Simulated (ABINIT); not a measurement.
Two runs on MgH2O2 (C2).

```cif
data_structure
_symmetry_space_group_name_H-M 'P 1'
_symmetry_Int_Tables_number 1
_cell_length_a 3.1808
_cell_length_b 3.1808
_cell_length_c 4.8903
_cell_angle_alpha 94.290
_cell_angle_beta 94.290
_cell_angle_gamma 59.781
_cell_volume 42.59
loop_
_atom_site_label
_atom_site_type_symbol
_atom_site_fract_x
_atom_site_fract_y
_atom_site_fract_z
_atom_site_occupancy
Mg1 Mg 0.96952 0.03047 0.00000 1
H2 H 0.19299 0.41242 0.59247 1
H3 H 0.58758 0.80701 0.40753 1
O4 O 0.28386 0.34134 0.78464 1
O5 O 0.65866 0.71614 0.21536 1
```

The cell and positions are those that the Materials Project relaxed with its own functionals (PBE, PBE+U or r2SCAN), kept fixed.

The first (ABINIT, G0W0 on LDA, norm-conserving files, 4×4×2 mesh, 63 bands, screening to 130.6 eV, Godby-Needs plasmon pole) moved the gap on the mesh from 3.97 eV to 6.88 eV.

Question: What gap does the second give (ABINIT, evGW on LDA, norm-conserving files, 4×4×2 mesh, 63 bands, screening to 130.6 eV, Godby-Needs plasmon pole, carried to self-consistency)?

8.11 eV, that is +1.24 eV from the first. Updating W too weakens the screening and widens the gap further.

The 4×4×2 mesh is coarse for this cell, which bears on the long-range parts of exchange and screening.

In the updated screening the q = 0 part is built from Kohn-Sham bands under a rigid shift, the other q from the quasiparticle levels.

Measured cost of this study's runs, whether or not they are used above (ABINIT, LDA, MgH2O2, 5 atoms, cutoff 38 Ha), all on 8 MPI ranks of Arm Neoverse V1, shared host:

| run | k-mesh | bands | screening cutoff | frequencies | runs | wall time |
| --- | --- | --- | --- | --- | --- | --- |
| SCF | 8×8×4 | – | – | – | 1 | 23 s |
| states at fixed density | 4×4×2 | 69 | – | – | 1 | 11 s |
| screening | 4×4×2 | 63 | 4.8 Ha | plasmon pole | 1 | 14 s |
| G0W0 self-energy | 4×4×2 | 63 | 4.8 Ha | plasmon pole | 1 | 2.9 s |
| screening, one cycle | 4×4×2 | 63 | 4.8 Ha | plasmon pole | 8 | 4.3 to 12 s each |
| evGW self-energy, one cycle | 4×4×2 | 63 | 4.8 Ha | plasmon pole | 4 | 36 s each |

Each time is that of one step. Some steps read the files of earlier runs, which need not all be listed here.

[Paths, hosts, dates, memory and timing lines, banners, echoed tables and standing remarks are left out of the program output.]

[Logs are printed without paths, hosts, clocks, repeated set-up lines and the standing remarks that a program may print on its own settings, such as how far it seeks lower states.]

[Runs of the session that timed out or met a known fault of the program may be left out.]

[Hosts, paths, dates, database ids (printed as entryN), source tags and the programs' standing remarks are cut or masked in the printed files.]

[G0W0 gaps are taken among the corrected bands and points alone; a level outside them can change the order at an edge.]

[Where the unnamed code stands beside ABINIT at settings called matched, ABINIT's density can come from a denser mesh and the files from another edition; pairs whose starting gaps differed by over 0.03 eV were left out, so agreement reads better than it is.]
